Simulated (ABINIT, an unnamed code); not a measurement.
# Do two plane-wave codes agree on Ga2O3 (R-3c)?, part 2 of 2

At matched settings, how closely do two programs agree for Ga2O3 (R-3c)?

ABINIT 10.8.3 and the unnamed code; PBE and many-body steps on it, plane waves. Known limits of the many-body steps: not at the basis limit; no spin-orbit coupling.

So far. Step 3 (Screening, 4×4×4 mesh, 241 bands, screening to 141.5 eV): Local fields lower ε∞ by 5 %. Step 4 (ABINIT, norm-conserving, Godby-Needs plasmon pole): The gap on the mesh goes from 2.86 eV to 4.25 eV, a correction of +1.40 eV.

**5. The unnamed code, norm-conserving, Godby-Needs plasmon pole**

This step: unnamed code; G0W0 on PBE, plane waves, norm-conserving pseudopotentials.

Now the one-shot GW correction: screening in the RPA, then the self-energy of the levels asked for.

input.yaml reads:

```yaml
crystal:
  lattice:
    - [2.4986991939, 1.4426246522, 4.4835497685]
    - [-2.4986991939, 1.4426246522, 4.4835497685]
    - [0.0, -2.8852493044, 4.4835497685]
  atoms:
    - { symbol: Ga, position: [0.85558558, 0.85558558, 0.85558558] }
    - { symbol: Ga, position: [0.64441442, 0.64441442, 0.64441442] }
    - { symbol: Ga, position: [0.14441442, 0.14441442, 0.14441442] }
    - { symbol: Ga, position: [0.35558558, 0.35558558, 0.35558558] }
    - { symbol: O, position: [0.75, 0.44683282, 0.05316718] }
    - { symbol: O, position: [0.44683282, 0.05316718, 0.75] }
    - { symbol: O, position: [0.05316718, 0.75, 0.44683282] }
    - { symbol: O, position: [0.25, 0.55316718, 0.94683282] }
    - { symbol: O, position: [0.94683282, 0.25, 0.55316718] }
    - { symbol: O, position: [0.55316718, 0.94683282, 0.25] }
kpoints:
  mp_grid: { grid: [4, 4, 4] }
hamiltonian:
  xc: pbe
  pseudopotentials: { kind: nc, accuracy: stringent }
scf:
  occupations: { method: fixed }
gw:
  n_empty_bands: 181
  ecut_chi: 141.5
  qp_bands: [v2, c2]
  qp_kpoints: [[0.25, 0.0, 0.0], [0.0, 0.0, 0.0]]
  screening: { model: godby_needs }
  pair_densities: pseudo
  plasmon_pole_fit_frequency: 41.3074
basis:
  ecutwfc: 1224.51
```

Started as:

```bash
dft run input.yaml --threads 16 --pin off --max-ram 29491MiB --backend cpu --events-out ev --progress --plain --runs-dir out
```

Numbers of over 12 decimals in the logs are rounded to 6 here.

The log of the run:

```text
Warning: basis.ecutwfc = 1224.51 eV is below the records' recommended 1551.049016 eV, and the density's cutoff is lower with it unless basis.ecutrho_ratio is high enough to keep the records' density cutoff: compare with a run at a higher cutoff
Engine: dft, aarch64-unknown-linux-gnu
Pseudopotentials: kind: nc
Pseudopotential: Ga, nc, valence charge 21, recommended cutoff 1551.049016 eV (normal), Ga.nc.paw (PseudoDojo's, or run here from an input of PseudoDojo's; its table is named by hamiltonian.pseudopotentials.accuracy)
Pseudopotential: O, nc, valence charge 6, recommended cutoff 1251.723767 eV (normal), O.nc.paw (PseudoDojo's, or run here from an input of PseudoDojo's; its table is named by hamiltonian.pseudopotentials.accuracy)
Functional definition: PBE
  parameter kappa = 0.804
  parameter beta = 0.066725
  exchange = pbe_x(kappa = kappa, mu = beta*pi^2/3)
  correlation = pbe_c(beta = beta)
Crystal: 10 atoms, lattice volume = 96.971 Å³
Basis set: ecut = 1224.51 eV, 9445 PW (Γ)
Bands: 72, of which v1, the nominal top of the filled ones, is band 60 counted from 1 (59 counted from 0)
Symmetry: 12 space group operations
Space group: R-3c (ITA 167), of the structure as read, at distance tolerance 4.6e-5 Å
k-points: 13 of 64
Non-local potential: Ga, projectors of the file, l = 0: 2, l = 1: 2, l = 2: 2
Non-local potential: O, projectors of the file, l = 0: 2, l = 1: 2, l = 2: 1
Initial density: superposition of atomic densities (chi_scale 0.1, normalization cell, long waves kept (reshape's long-wave potential 0.01 eV rms))
Initial wavefunctions: pseudopotential atomic-orbital guess
Functional: x = pbe(κ = 0.804, μ = 0.219515), c = pbe(β = 0.066725)
SCF iter   1: F=—  HF=-29742.348189 eV  |F-HF|=—  |Δ(HF+E_count)|=         —  Δρ=1.38e-1  dr2=7.19e0  ethr=3.10e-3  ⟨swp⟩=5.5  Hψ=3074  notcnv=0  defer=127
preconditioner: auto → Resta (q_TF=auto, 2.827 Å⁻¹)  ε∞=4.2  [insulator: Δε(μ)=2.629 eV  Ē_g=19.874 eV  n_scr=34 (ndim 8)  ℏωp=35.4 eV  f_vac=0.005  ε∞_Penn≈4.2]
SCF iter   2: F=—  HF=-29739.896596 eV  |F-HF|=—  |Δ(HF+E_count)|=    2.45e0  Δρ=5.06e-2  dr2=1.09e0  ethr=3.10e-3  ⟨swp⟩=3.2  Hψ=1994  notcnv=0  defer=129
SCF iter   3: F=—  HF=-29739.613881 eV  |F-HF|=—  |Δ(HF+E_count)|=   2.83e-1  Δρ=1.46e-2  dr2=1.17e-1  ethr=9.07e-4  ⟨swp⟩=2.2  Hψ=1372  notcnv=0  defer=129
SCF iter   4: F=—  HF=-29739.617845 eV  |F-HF|=—  |Δ(HF+E_count)|=   3.96e-3  Δρ=3.16e-3  dr2=8.99e-3  ethr=9.75e-5  ⟨swp⟩=2.3  Hψ=1428  notcnv=0  defer=130
SCF iter   5: F=—  HF=-29739.619411 eV  |F-HF|=—  |Δ(HF+E_count)|=   1.57e-3  Δρ=1.33e-3  dr2=1.08e-3  ethr=7.50e-6  ⟨swp⟩=2.0  Hψ=1449  notcnv=0  defer=130
SCF iter   6: F=—  HF=-29739.620049 eV  |F-HF|=—  |Δ(HF+E_count)|=   6.38e-4  Δρ=2.66e-4  dr2=5.53e-5  ethr=9.04e-7  ⟨swp⟩=2.0  Hψ=1388  notcnv=0  defer=130
SCF iter   7: F=—  HF=-29739.620131 eV  |F-HF|=—  |Δ(HF+E_count)|=   8.22e-5  Δρ=6.57e-5  dr2=2.38e-6  ethr=4.61e-8  ⟨swp⟩=2.0  Hψ=1509  notcnv=0  defer=105
SCF iter   8: F=-29739.620133 eV  HF=-29739.620133 eV  |F-HF|=7.35e-8  |Δ(HF+E_count)|=   1.98e-6  Δρ=1.06e-5  dr2=8.39e-8  ethr=8.33e-11  ⟨swp⟩=8.8  Hψ=4397  notcnv=0
SCF 1 converged in 8 iterations: F = -29739.620133 eV  dr2 = 8.39e-8
NSCF: frozen V_eff on 13 k-points
G₀W₀ screening: q 1/13
[... further progress lines ...]
NSCF: frozen V_eff on 1 k-points
NSCF: frozen V_eff on 1 k-points
[...]
SCF converged after 8 iterations
Free energy (F): -29739.620133 eV
Harris-Foulkes:  -29739.620133 eV  (|F-HF|=7.35e-8)
Internal energy: -29739.620133 eV  (E = F + TS)
E sigma→0 (E₀):  -29739.620133 eV
Fermi energy:    10.981374 eV
--- Per-component energies (eV) ---
  E_band       = -2823.457514
  E_kinetic    = 15003.288552
  E_local      = -29200.802501  (includes V_loc(G=0)·N_el)
  E_nonlocal   = -6922.982379
  E_hartree    = 11112.968347
  E_xc         = -3514.577861
  E_vxc        = -3928.899589  (∫ρ·V_xc dr)
  E_ewald      = -16217.514291
  E_smearing   = -0.000000  (= −TS)
  E_closure    = 0.000000  (closes the sum)
  Σ components = -29739.620133   (vs F -29739.620133, Δ=0.00e0)
--- Band table (eV; the first three rows and the last of 13) ---
  k-point 0: bands = [... 56 lower, 10.7013, 10.7013, 10.7717, 10.7717, 13.8380, 17.6920, 17.8579, 19.8960, ... 8 higher]
  k-point 1: bands = [... 56 lower, 10.4126, 10.4722, 10.8324, 10.9814, 15.4011, 17.5232, 18.3352, 19.1830, ... 8 higher]
  k-point 2: bands = [... 56 lower, 10.0512, 10.0512, 10.8697, 10.8697, 17.4196, 17.4196, 17.7476, 17.7476, ... 8 higher]
  k-point 12: bands = [... 56 lower, 10.7199, 10.7199, 10.7199, 10.7199, 16.8764, 16.8764, 18.8831, 18.8831, ... 8 higher]
--- G₀W₀: ω_p = 41.3074 eV, 64 q-points, 181 empty bands' worth ---
  eigenvalues of the whole cell's RPA ε∞ on this k-mesh (on a slab, of 1 + 4πα/V) = 4.1325, 4.2484, 4.2484; static W/v taken at q = 0 is 0.237455
  GN-PPA: 3135942/8825209 pairs with Re ω̃² < 0 across q-mesh
  bands read: the sum over 241 bands ends inside a degenerate multiplet in 3 slots, whose members it reads at an even weight; the widest, k=2: bands 241 to 242 (counted from 1) at 1/2 each
    ik  band        ε_KS         Σx   Σc(E_QP)       V_xc       Z   E_QP_lin       E_QP  E_QP is
     0    59     10.7717   -26.0438     4.8117   -20.6717  0.8009    10.2101    10.2113  root
     0    60     10.7717   -26.0438     4.8117   -20.6717  0.8009    10.2101    10.2113  root
     0    61     13.8380   -11.9358    -3.3765   -16.1648  0.8448    14.6923    14.6904  root
     0    62     17.6920   -11.8788    -4.0968   -17.5320  0.8363    19.2561    19.2483  root
     1    59     10.8324   -26.2024     4.8747   -20.7490  0.8008    10.2523    10.2537  root
     1    60     10.9814   -26.4949     4.8883   -21.0520  0.8007    10.4253    10.4267  root
     1    61     15.4011   -13.1794    -3.2641   -17.5621  0.8345    16.5229    16.5197  root
     1    62     17.5232   -11.6327    -4.0617   -17.1669  0.8385    19.0029    18.9957  root
```

Elapsed: 1.9 min, on 16 threads of Arm Neoverse V1, shared host; peak memory 4.1 GiB; 23 min of CPU time.

Reading the cycles: dr2 is the Hartree energy of the density residual (eV), the measure of convergence; HF is the Harris–Foulkes estimate of the energy, which meets the free energy F at convergence.

This step gave:

```
G0W0 gap on the points computed : 4.264 eV
starting gap on the mesh        : 2.857 eV
Z at the valence top            : 0.8007
Z at the conduction bottom      : 0.8448
k of the valence top            : 0, 0, 0.25
k of the conduction bottom      : 0, 0, 0
gap by the linearised equation  : 4.267 eV
```

Against G0W0 in ABINIT (4×4×4 mesh, 241 bands, screening to 141.5 eV, Godby-Needs plasmon pole), the gap moves by +0.010 eV.

**6. The unnamed code, PAW, contour deformation**

This step: G0W0 on PBE, plane waves, PAW.

Edit input.yaml of step 5 so:

```diff
@@ -20,3 +20,2 @@
   xc: pbe
-  pseudopotentials: { kind: nc, accuracy: stringent }
 scf:
@@ -28,6 +27,2 @@
   qp_kpoints: [[0.25, 0.0, 0.0], [0.0, 0.0, 0.0]]
-  screening: { model: godby_needs }
-  pair_densities: pseudo
-  plasmon_pole_fit_frequency: 41.3074
-basis:
-  ecutwfc: 1224.51
+  screening: { model: contour_deformation }
```

The log of the run:

```text
[...]
Crystal: 10 atoms, lattice volume = 96.971 Å³
Basis set: ecut = 420 eV, 1899 PW (Γ)
Bands: 54, of which v1, the nominal top of the filled ones, is band 44 counted from 1 (43 counted from 0)
Symmetry: 12 space group operations
[...]
k-points: 13 of 64
[...]
SCF iter   1: F=—  HF=-18539.724869 eV  |F-HF|=—  |Δ(HF+E_count)|=         —  Δρ=1.02e-3  dr2=2.21e-4  ethr=1.77e-3  ⟨swp⟩=4.9  Hψ=2185  notcnv=0  defer=103
[...]
SCF iter   6: F=-18539.725587 eV  HF=-18539.725587 eV  |F-HF|=1.34e-8  |Δ(HF+E_count)|=   2.74e-7  Δρ=6.10e-6  dr2=2.27e-8  ethr=1.14e-10  ⟨swp⟩=10.2  Hψ=2512  notcnv=0
SCF 1 converged in 6 iterations: F = -18539.725587 eV  dr2 = 2.27e-8
[...]
NSCF: frozen V_eff on 13 k-points
G₀W₀ screening: q 1/13
[... further progress lines ...]
[...]
SCF converged after 6 iterations
Free energy (F): -18539.725587 eV
[...]
Internal energy: -18539.725587 eV  (E = F + TS)
E sigma→0 (E₀):  -18539.725587 eV
Fermi energy:    9.108500 eV
[...]
--- Band table (eV; the first three rows and the last of 13) ---
  k-point 0: bands = [... 40 lower, 8.8345, 8.8345, 8.8974, 8.8974, 11.9367, 15.8182, 15.9706, 18.0316, ... 6 higher]
  k-point 1: bands = [... 40 lower, 8.5390, 8.5970, 8.9579, 9.1085, 13.5114, 15.6469, 16.4592, 17.3125, ... 6 higher]
  k-point 2: bands = [... 40 lower, 8.1715, 8.1715, 8.9972, 8.9972, 15.5381, 15.5381, 15.8705, 15.8705, ... 6 higher]
  k-point 12: bands = [... 40 lower, 8.8499, 8.8499, 8.8499, 8.8499, 14.9936, 14.9936, 17.0054, 17.0054, ... 6 higher]
--- G₀W₀: contour deformation, 6 samples at zero and on the imaginary axis and 2 off it, 64 q-points, 181 empty bands' worth ---
[...]
0    43      8.8974   -27.0408     4.8213   -21.6108  0.7689     8.2844     8.2887  root
     0    44      8.8974   -27.0408     4.8213   -21.6108  0.7689     8.2844     8.2887  root
     0    45     11.9367   -13.4239    -3.4219   -17.9528  0.8297    13.0512    13.0437  root
     0    46     15.8182   -13.0208    -4.2050   -18.8227  0.8130    17.4400    17.4151  root
     1    43      8.9579   -27.2555     4.8905   -21.7332  0.7685     8.3214     8.3261  root
     1    44      9.1085   -27.6186     4.9044   -22.0923  0.7691     8.4822     8.4867  root
     1    45     13.5114   -14.5986    -3.3258   -19.1812  0.8163    14.7795    14.7682  root
     1    46     15.6469   -12.7820    -4.1559   -18.4692  0.8160    17.2001    17.1782  root
```

The job ended after 75 s (16 threads; peak memory 1.6 GiB; 13 min of CPU time).

This step gave:

```
G0W0 gap on the points computed : 4.557 eV
starting gap on the mesh        : 2.828 eV
Z at the valence top            : 0.7691
Z at the conduction bottom      : 0.8297
k of the valence top            : 0, 0, 0.25
k of the conduction bottom      : 0, 0, 0
gap by the linearised equation  : 4.569 eV
```

Against G0W0 in ABINIT (4×4×4 mesh, 241 bands, screening to 141.5 eV, Godby-Needs plasmon pole), the gap moves by +0.303 eV.

**7. Side by side**

Times are wall times on the hardware named with each run, good to a factor of about two.

| run | mesh | bands | screening cutoff (eV) | DFT gap (eV) | gap on the mesh (eV) | direct (eV) | ε∞ used | time |
| --- | --- | --- | --- | --- | --- | --- | --- | --- |
| ABINIT, norm-conserving, Godby-Needs plasmon pole | 4×4×4 | 241 | 141.5 | 2.857 | 4.254 | 4.471 | 4.17 | - |
| unnamed code, norm-conserving, Godby-Needs plasmon pole | 4×4×4 | 241 | 141.5 | 2.857 | 4.264 | - | 4.21 | 1.9 min |
| unnamed code, PAW, contour deformation | 4×4×4 | 225 | 141.5 | 2.828 | 4.557 | - | 4.24 | 75 s |

**8. What came out**

```yaml
abinit_norm_conserving_godby_needs_plasmon_pole: 4.254 eV
dft_norm_conserving_godby_needs_plasmon_pole: 4.264 eV
dft_paw_contour_deformation: 4.557 eV
known_limits: not at the basis limit; no spin-orbit coupling
```

**Reading.** The unnamed code, norm-conserving, Godby-Needs plasmon pole lies +0.010 eV from ABINIT, norm-conserving, Godby-Needs plasmon pole; the starts differ by +0.000 eV and the shifts by +0.010 eV. The unnamed code, PAW, contour deformation lies +0.303 eV from ABINIT, norm-conserving, Godby-Needs plasmon pole; the starts differ by −0.028 eV and the shifts by +0.332 eV. The unnamed code solves the quasiparticle equation for its root while ABINIT linearises it; linearised, the unnamed code gives 4.569 eV, +0.315 eV from ABINIT. Rows with PAW differ in potentials and in the treatment of core-valence exchange; only pairs with norm-conserving files and the same frequency model test the programs themselves. The unnamed code builds its density on the GW mesh itself and its time holds the whole chain; ABINIT read a density from a denser mesh. Bands and cutoff are finite, so the gap is not at the basis limit. The miss can reach some tenths of an eV and take either sign; the mesh is an error of its own. In the G0W0 runs levels were corrected at 2 k points alone, so a gap called «on the mesh» is the least over those, and an edge elsewhere would be missed. The many-body steps are scalar-relativistic: spin-orbit coupling is not in them.

[Paths, hosts, dates, memory and timing lines, banners, echoed tables and standing remarks are left out of the program output.]

[Logs are printed without paths, hosts, clocks, repeated set-up lines and the standing remarks that a program may print on its own settings, such as how far it seeks lower states.]

[Runs of the session that timed out or met a known fault of the program may be left out.]

[Hosts, paths, dates, database ids (printed as entryN), source tags and the programs' standing remarks are cut or masked in the printed files.]

[G0W0 gaps are taken among the corrected bands and points alone; a level outside them can change the order at an edge.]

[Where the unnamed code stands beside ABINIT at settings called matched, ABINIT's density can come from a denser mesh and the files from another edition; pairs whose starting gaps differed by over 0.03 eV were left out, so agreement reads better than it is.]
